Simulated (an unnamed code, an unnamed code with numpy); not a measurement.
# ThTeO: photoexcited carriers and the lattice, part 2 of 2

What does a dense electron–hole plasma do to the lattice of ThTeO?

unnamed code; DFT PBEsol, scalar-relativistic, plane waves, PAW.

So far: Starting point; The cell as tabulated; Ground state, excited electrons 0 e/cell.

**4. Phonons, excited electrons 0 e/cell**

Small displacements give forces, and their differences give the force constants; the supercell sets the range that they can have.

File input.yaml:

```yaml
crystal:
  lattice:
    - [4.128, 0.0, 0.0]
    - [0.0, 4.128, 0.0]
    - [0.0, 0.0, 7.558]
  atoms:
    - { symbol: Th, position: [0.5, 0.0, 0.1674513186] }
    - { symbol: Th, position: [0.0, 0.5, 0.8325486814] }
    - { symbol: Te, position: [0.5, 0.0, 0.6349313001] }
    - { symbol: Te, position: [0.0, 0.5, 0.3650686999] }
    - { symbol: O, position: [0.0, 0.0, 0.0] }
    - { symbol: O, position: [0.5, 0.5, 0.0] }
kpoints:
  mp_grid: { grid: [8, 8, 4] }
hamiltonian:
  xc: pbesol
scf:
  occupations: { method: fermi_dirac, width: 0.026 }
  n_extra_bands: 12
output:
  eigenvalues: true
phonons:
  method: fd
  supercell: [1, 1, 1]
```

Run with:

```bash
$ dft run input.yaml --threads 4 --pin off --max-ram 9216MiB --backend cpu --events-out ev --progress --plain --runs-dir out
```

Numbers of over 12 decimals in the logs are rounded to 6 here.

Output:

```text
[...]
Crystal: 6 atoms, lattice volume = 128.791 Å³
Basis set: ecut = 420 eV, 2489 PW (Γ), exchange–correlation on 60×60×108 points (8 copies of the dense FFT grid, shifted against one another)
Bands: 46, of which v1, the nominal top of the filled ones, is band 34 counted from 1 (33 counted from 0)
Symmetry: 16 space group operations
k-points: 45 of 256
[...]
SCF iter   1: F=—  HF=-41047.903289 eV  |F-HF|=—  |Δ(HF+E_count)|=         —  Δρ=1.15e-2  dr2=1.38e-1  ethr=1.77e-3  ⟨swp⟩=7.0  Hψ=8751  notcnv=0
[...]
SCF iter   9: F=-41047.878894 eV  HF=-41047.878894 eV  |F-HF|=7.28e-12  |Δ(HF+E_count)|=  2.98e-10  Δρ=2.08e-7  dr2=5.25e-11  ethr=1.00e-12  ⟨swp⟩=10.0  Hψ=10658  notcnv=0
SCF 1 converged in 9 iterations: F = -41047.878894 eV  dr2 = 5.25e-11
[...]
Symmetry: 1 space group operations
k-points: 132 of 256 (time reversal used)
[...]
SCF iter   7: F=-41047.878874 eV  HF=-41047.878874 eV  |F-HF|=1.46e-11  |Δ(HF+E_count)|=  2.18e-11  Δρ=7.15e-8  dr2=4.69e-12  ethr=1.00e-12  ⟨swp⟩=5.7  Hψ=27700  notcnv=0
SCF 2 converged in 7 iterations: F = -41047.878874 eV  dr2 = 4.69e-12
Symmetry: 2 space group operations
k-points: 78 of 256 (time reversal used)
[...]
SCF iter   7: F=-41047.878876 eV  HF=-41047.878876 eV  |F-HF|=7.28e-12  |Δ(HF+E_count)|=  2.18e-11  Δρ=5.50e-8  dr2=4.22e-12  ethr=1.00e-12  ⟨swp⟩=6.0  Hψ=16815  notcnv=0
SCF 3 converged in 7 iterations: F = -41047.878876 eV  dr2 = 4.22e-12
[...]
SCF iter   5: F=-41047.878879 eV  HF=-41047.878879 eV  |F-HF|=0.00e0  |Δ(HF+E_count)|=  7.28e-12  Δρ=3.58e-8  dr2=5.75e-13  ethr=1.00e-12  ⟨swp⟩=6.1  Hψ=14022  notcnv=0
SCF 4 converged in 5 iterations: F = -41047.878879 eV  dr2 = 5.75e-13
[...]
SCF iter   8: F=-41047.878867 eV  HF=-41047.878867 eV  |F-HF|=7.28e-12  |Δ(HF+E_count)|=    0.00e0  Δρ=1.57e-8  dr2=2.42e-13  ethr=1.00e-12  ⟨swp⟩=6.2  Hψ=14552  notcnv=0
SCF 5 converged in 8 iterations: F = -41047.878867 eV  dr2 = 2.42e-13
[...]
SCF iter   5: F=-41047.878868 eV  HF=-41047.878868 eV  |F-HF|=1.46e-11  |Δ(HF+E_count)|=  7.28e-12  Δρ=3.05e-8  dr2=7.80e-13  ethr=1.00e-12  ⟨swp⟩=6.1  Hψ=14513  notcnv=0
SCF 6 converged in 5 iterations: F = -41047.878868 eV  dr2 = 7.80e-13
SCF converged after 9 iterations
Free energy (F): -41047.878894 eV
[...]
Internal energy: -41047.878728 eV  (E = F + TS)
E sigma→0 (E₀):  -41047.878811 eV
Entropy (-TS):   -0.000166 eV (-0.028 meV/atom)
Fermi energy:    13.882770 eV
[...]
--- Forces (eV/Å), atoms counted from 1 ---
  atom   1  Th     0.00000000     0.00000000     0.00027963
  atom   2  Th     0.00000000     0.00000000    -0.00027963
  atom   3  Te     0.00000000     0.00000000     0.00075673
  atom   4  Te     0.00000000     0.00000000    -0.00075673
  atom   5  O      0.00000000     0.00000000     0.00000000
  atom   6  O      0.00000000     0.00000000     0.00000000
  max |Σ_I F_I| component: 0.00e0 eV/Å
--- Band table (eV; the first three rows and the last of 45) ---
  k-point 0: bands = [... 30 lower, 11.6147, 13.1646, 13.8104, 13.8104, 13.9359, 14.9308, 15.1521, 15.2336, ... 8 higher]
  k-point 1: bands = [... 30 lower, 11.7349, 12.7176, 13.6039, 13.6039, 14.0665, 14.7953, 15.2341, 15.3339, ... 8 higher]
  k-point 2: bands = [... 30 lower, 11.8754, 12.0913, 13.3890, 13.3890, 14.3000, 14.5557, 15.2345, 15.6303, ... 8 higher]
  k-point 44: bands = [... 30 lower, 11.5945, 11.5945, 11.7932, 11.7932, 15.5281, 15.5281, 15.7317, 15.7317, ... 8 higher]
--- Phonons: 5 displaced members + reference (amplitude 0.0025 Å, Σ member SCF iterations 32) ---
  symmetry images taken by strict's conditions (phonons.symmetry_images: auto; settled by no image being taken that strict refuses)
  ASR residual: 3.589e-4 → 0.000e0 eV/Å²; symmetrization residual: 1.977e-4 eV/Å²
  largest component of a force at the reference: 7.6e-4 eV/Å
  ASR residual per site (eV/Å²): 3.59e-4 3.59e-4 1.11e-4 1.11e-4 1.21e-4 1.21e-4
  Γ frequencies (cm⁻¹): 0.00 0.00 0.00 82.55 82.55 105.31 105.31 107.82 109.55 120.46 120.46 157.03 246.13 246.13 323.95 371.35 371.35 391.54
  density of states and harmonic sums: on the 15×15×8 q-mesh, interpolated from the force constants of a 1×1×1 supercell (no non-analytic term)
  largest difference from the sums on the solved wave vectors: F 6.03e-1 eV, S 8.58e-4 and C_V 2.54e-4 eV/K
  zero-point energy: 0.193931 eV/cell   skipped modes (ω ≤ 0): 17, of them read as no rigid motion or as one in doubt: 14 (4.611e-2 modes/cell left out, lowest -41.38 cm⁻¹)   left out of the sums: 2.65e-3 of the cell's modes: C_V's classical limit lies that fraction below 3 k_B per atom; for a crystal, a wire or a layer, F and S can be off by more, and a phonons.interpolated_qmesh denser along its periods is the remedy for the sampling
```

It took 51 s on 4 threads of Arm Neoverse V2, shared host; peak memory 0.99 GiB.

This step gave:

```yaml
point_group: 4/mmm
```

**5. Self-consistent run, excited carriers**

input.yaml: that of step 4 with these lines changed.

```diff
@@ -17,8 +17,8 @@
 scf:
-  occupations: { method: fermi_dirac, width: 0.026 }
+  occupations: { method: fermi_dirac, width: 0.026, conduction_electrons: 0.06 }
   n_extra_bands: 12
 output:
+  forces: true
+  stress: true
   eigenvalues: true
-phonons:
-  method: fd
-  supercell: [1, 1, 1]
+  populations: true
```

Output:

```text
[...]
Crystal: 6 atoms, lattice volume = 128.791 Å³
Basis set: ecut = 420 eV, 2489 PW (Γ), exchange–correlation on 60×60×108 points (8 copies of the dense FFT grid, shifted against one another)
Bands: 47, of which v1, the nominal top of the filled ones, is band 34 counted from 1 (33 counted from 0)
Symmetry: 16 space group operations
[...]
k-points: 45 of 256
[...]
k-point 2: bands = [... 30 lower, 11.8626, 12.0816, 13.3790, 13.3790, 14.3102, 14.5645, 15.2474, 15.6387, ... 9 higher]
  k-point 44: bands = [... 30 lower, 11.5874, 11.5874, 11.7840, 11.7840, 15.5450, 15.5450, 15.7463, 15.7463, ... 9 higher]
--- Löwdin populations: 6 sites ---
  site symbol       q [e]
     0     Th     11.3925
     1     Th     11.3925
     2     Te     16.0570
     3     Te     16.0570
     4      O      6.4683
     5      O      6.4683
  spilling = 0.002417 (of n_electrons = 68.000000)
[key lines of the parts left out:]
SCF converged after 9 iterations
Free energy (F): -41047.846583 eV
Fermi energy:    13.948054 (holes 13.541235, electrons 14.354873) eV
P = ⅓ Tr σ = -2.2384 GPa (-22.384 kbar)
```

Run time: 5.4 s. Hardware: 4 threads; peak memory 0.65 GiB; 21 s of CPU time.

**6. Phonons, excited electrons 0.06 e/cell**

input.yaml: that of step 5 with these lines changed.

```diff
@@ -20,5 +20,5 @@
 output:
-  forces: true
-  stress: true
   eigenvalues: true
-  populations: true
+phonons:
+  method: fd
+  supercell: [1, 1, 1]
```

Output:

```text
[...]
Crystal: 6 atoms, lattice volume = 128.791 Å³
Basis set: ecut = 420 eV, 2489 PW (Γ), exchange–correlation on 60×60×108 points (8 copies of the dense FFT grid, shifted against one another)
Bands: 47, of which v1, the nominal top of the filled ones, is band 34 counted from 1 (33 counted from 0)
Symmetry: 16 space group operations
k-points: 45 of 256
[...]
k-point 2: bands = [... 30 lower, 11.8626, 12.0816, 13.3790, 13.3790, 14.3103, 14.5645, 15.2474, 15.6388, ... 9 higher]
  k-point 44: bands = [... 30 lower, 11.5874, 11.5874, 11.7840, 11.7840, 15.5451, 15.5451, 15.7463, 15.7463, ... 9 higher]
[...]
ASR residual: 2.199e-4 → 0.000e0 eV/Å²; symmetrization residual: 2.218e-4 eV/Å²
  largest component of a force at the reference: 4.7e-2 eV/Å
  ASR residual per site (eV/Å²): 2.20e-4 2.20e-4 1.21e-4 1.21e-4 4.96e-5 4.96e-5
[...]
[key lines of the parts left out:]
SCF converged after 11 iterations
Free energy (F): -41047.846583 eV
Fermi energy:    13.948061 (holes 13.541222, electrons 14.354899) eV
```

It took 52 s on 4 threads; peak memory 0.98 GiB; 3.4 min of CPU time.

**7. Self-consistent run, excited carriers**

input.yaml, the sections that differ from step 6:

```yaml
scf:
  occupations: { method: fermi_dirac, width: 0.026, conduction_electrons: 0.24 }
  n_extra_bands: 12
output:
  forces: true
  stress: true
  eigenvalues: true
  populations: true
# crystal, kpoints, hamiltonian: as in step 6
# phonons: removed
```

Output:

```text
[...]
Crystal: 6 atoms, lattice volume = 128.791 Å³
Basis set: ecut = 420 eV, 2489 PW (Γ), exchange–correlation on 60×60×108 points (8 copies of the dense FFT grid, shifted against one another)
Bands: 47, of which v1, the nominal top of the filled ones, is band 34 counted from 1 (33 counted from 0)
Symmetry: 16 space group operations
[...]
k-points: 45 of 256
[...]
k-point 2: bands = [... 30 lower, 11.8270, 12.0416, 13.3568, 13.3568, 14.3508, 14.6013, 15.3019, 15.6684, ... 9 higher]
  k-point 44: bands = [... 30 lower, 11.5612, 11.5612, 11.7640, 11.7640, 15.6146, 15.6146, 15.8060, 15.8060, ... 9 higher]
--- Löwdin populations: 6 sites ---
  site symbol       q [e]
     0     Th     11.4155
     1     Th     11.4155
     2     Te     16.0299
     3     Te     16.0299
     4      O      6.4680
     5      O      6.4680
  spilling = 0.002545 (of n_electrons = 68.000000)
[key lines of the parts left out:]
SCF converged after 10 iterations
Free energy (F): -41047.626125 eV
Fermi energy:    14.012919 (holes 13.268125, electrons 14.757714) eV
P = ⅓ Tr σ = -2.5057 GPa (-25.057 kbar)
```

Wall time 5.8 s (4 threads); peak memory 0.65 GiB; 22 s of CPU time.

**8. Phonons, excited electrons 0.24 e/cell**

input.yaml: that of step 7 with these lines changed.

```diff
@@ -20,5 +20,5 @@
 output:
-  forces: true
-  stress: true
   eigenvalues: true
-  populations: true
+phonons:
+  method: fd
+  supercell: [1, 1, 1]
```

Output:

```text
[...]
Crystal: 6 atoms, lattice volume = 128.791 Å³
Basis set: ecut = 420 eV, 2489 PW (Γ), exchange–correlation on 60×60×108 points (8 copies of the dense FFT grid, shifted against one another)
Bands: 47, of which v1, the nominal top of the filled ones, is band 34 counted from 1 (33 counted from 0)
Symmetry: 16 space group operations
k-points: 45 of 256
[...]
k-point 2: bands = [... 30 lower, 11.8270, 12.0416, 13.3568, 13.3568, 14.3508, 14.6012, 15.3019, 15.6684, ... 9 higher]
  k-point 44: bands = [... 30 lower, 11.5612, 11.5612, 11.7639, 11.7639, 15.6146, 15.6146, 15.8060, 15.8060, ... 9 higher]
[...]
ASR residual: 4.734e-4 → 0.000e0 eV/Å²; symmetrization residual: 2.221e-4 eV/Å²
  largest component of a force at the reference: 9.8e-2 eV/Å
  ASR residual per site (eV/Å²): 1.70e-4 1.70e-4 7.15e-5 7.15e-5 4.73e-4 4.73e-4
[...]
[key lines of the parts left out:]
SCF converged after 13 iterations
Free energy (F): -41047.626125 eV
Fermi energy:    14.012901 (holes 13.268123, electrons 14.757679) eV
```

Elapsed: 56 s, on 4 threads; peak memory 0.98 GiB.

**9. The series**

This step: DFT PBEsol, scalar-relativistic, plane waves, PAW (unnamed code with numpy post-processing).

At the cell of the ground state; adiabatic phonons, no LO-TO term. Series, by row:

```
x electrons a cell held in the conduction bands (e/cell)  carriers (cm^-3)  pressure change (GPa)  gap between the band sets (eV)  Fermi level - valence top (eV)  largest force component (eV/Å)  highest Γ mode (cm⁻¹)  lowest optical Γ mode (cm⁻¹)  lowest mode off Γ (cm⁻¹)
                                                       0                 0                 -0.002                          0.1255                               -                         7.00e-4                  391.5                          82.5                         -
                                                    0.06           4.66e20                 -0.175                          0.1451                               -                           0.047                  378.1                          82.8                         -
                                                    0.24           1.86e21                 -0.442                          0.2044                               -                          0.0977                  373.8                          78.7                         -
```

The frequency by x electrons a cell held in the conduction bands:

| x electrons a cell held in the conduction bands (e/cell) | highest Γ mode (cm⁻¹) | lowest optical Γ mode (cm⁻¹) |
| --- | --- | --- |
| 0.0000 | 392 | 82.5 |
| 0.0600 | 378 | 82.8 |
| 0.2400 | 374 | 78.7 |

**10. What came out**

| Quantity | Value |
| --- | --- |
| x electrons a cell held in the conduction bands (e/cell), first and last | 0 and 0.24 |
| carriers (cm^-3), first and last | 0 and 1.86e21 |
| pressure change (GPa), first and last | -0.002 and -0.442 |
| gap between the band sets (eV), first and last | 0.1255 and 0.2044 |
| largest force component (eV/Å), first and last | 7.00e-4 and 0.0977 |
| highest Γ mode (cm⁻¹), first and last | 391.5 and 373.8 |
| lowest optical Γ mode (cm⁻¹), first and last | 82.5 and 78.7 |

What this shows: With 0.24 excited electrons a cell the highest zone-centre frequency falls by 4.5 %. The highest zone-centre frequency goes from 392 to 374 cm⁻¹ at the last point. At the last point the carriers lower the mean pressure on the clamped cell by 0.4 GPa. Frequencies are ranked by size, not followed by pattern, so where modes cross a single mode can soften far more than these figures show. In the members of the series only the zone centre was solved for the phonons. The ions stay at their ground-state places. The gap column is the Kohn–Sham value and leaves out the change in screened exchange among the carriers. Electrons and holes keep separate Fermi levels, as after a light pulse and before recombination. Spin–orbit coupling is left out, which can shift and split bands of the heavier elements.

[Launcher and loader lines and one remark on files are left out of these logs.]

[Logs are printed without paths, hosts, clocks, repeated set-up lines and the standing remarks that a program may print on its own settings, such as how far it seeks lower states.]

[Hosts, paths, dates, database ids (printed as entryN), source tags and the programs' standing remarks are cut or masked in the printed files.]
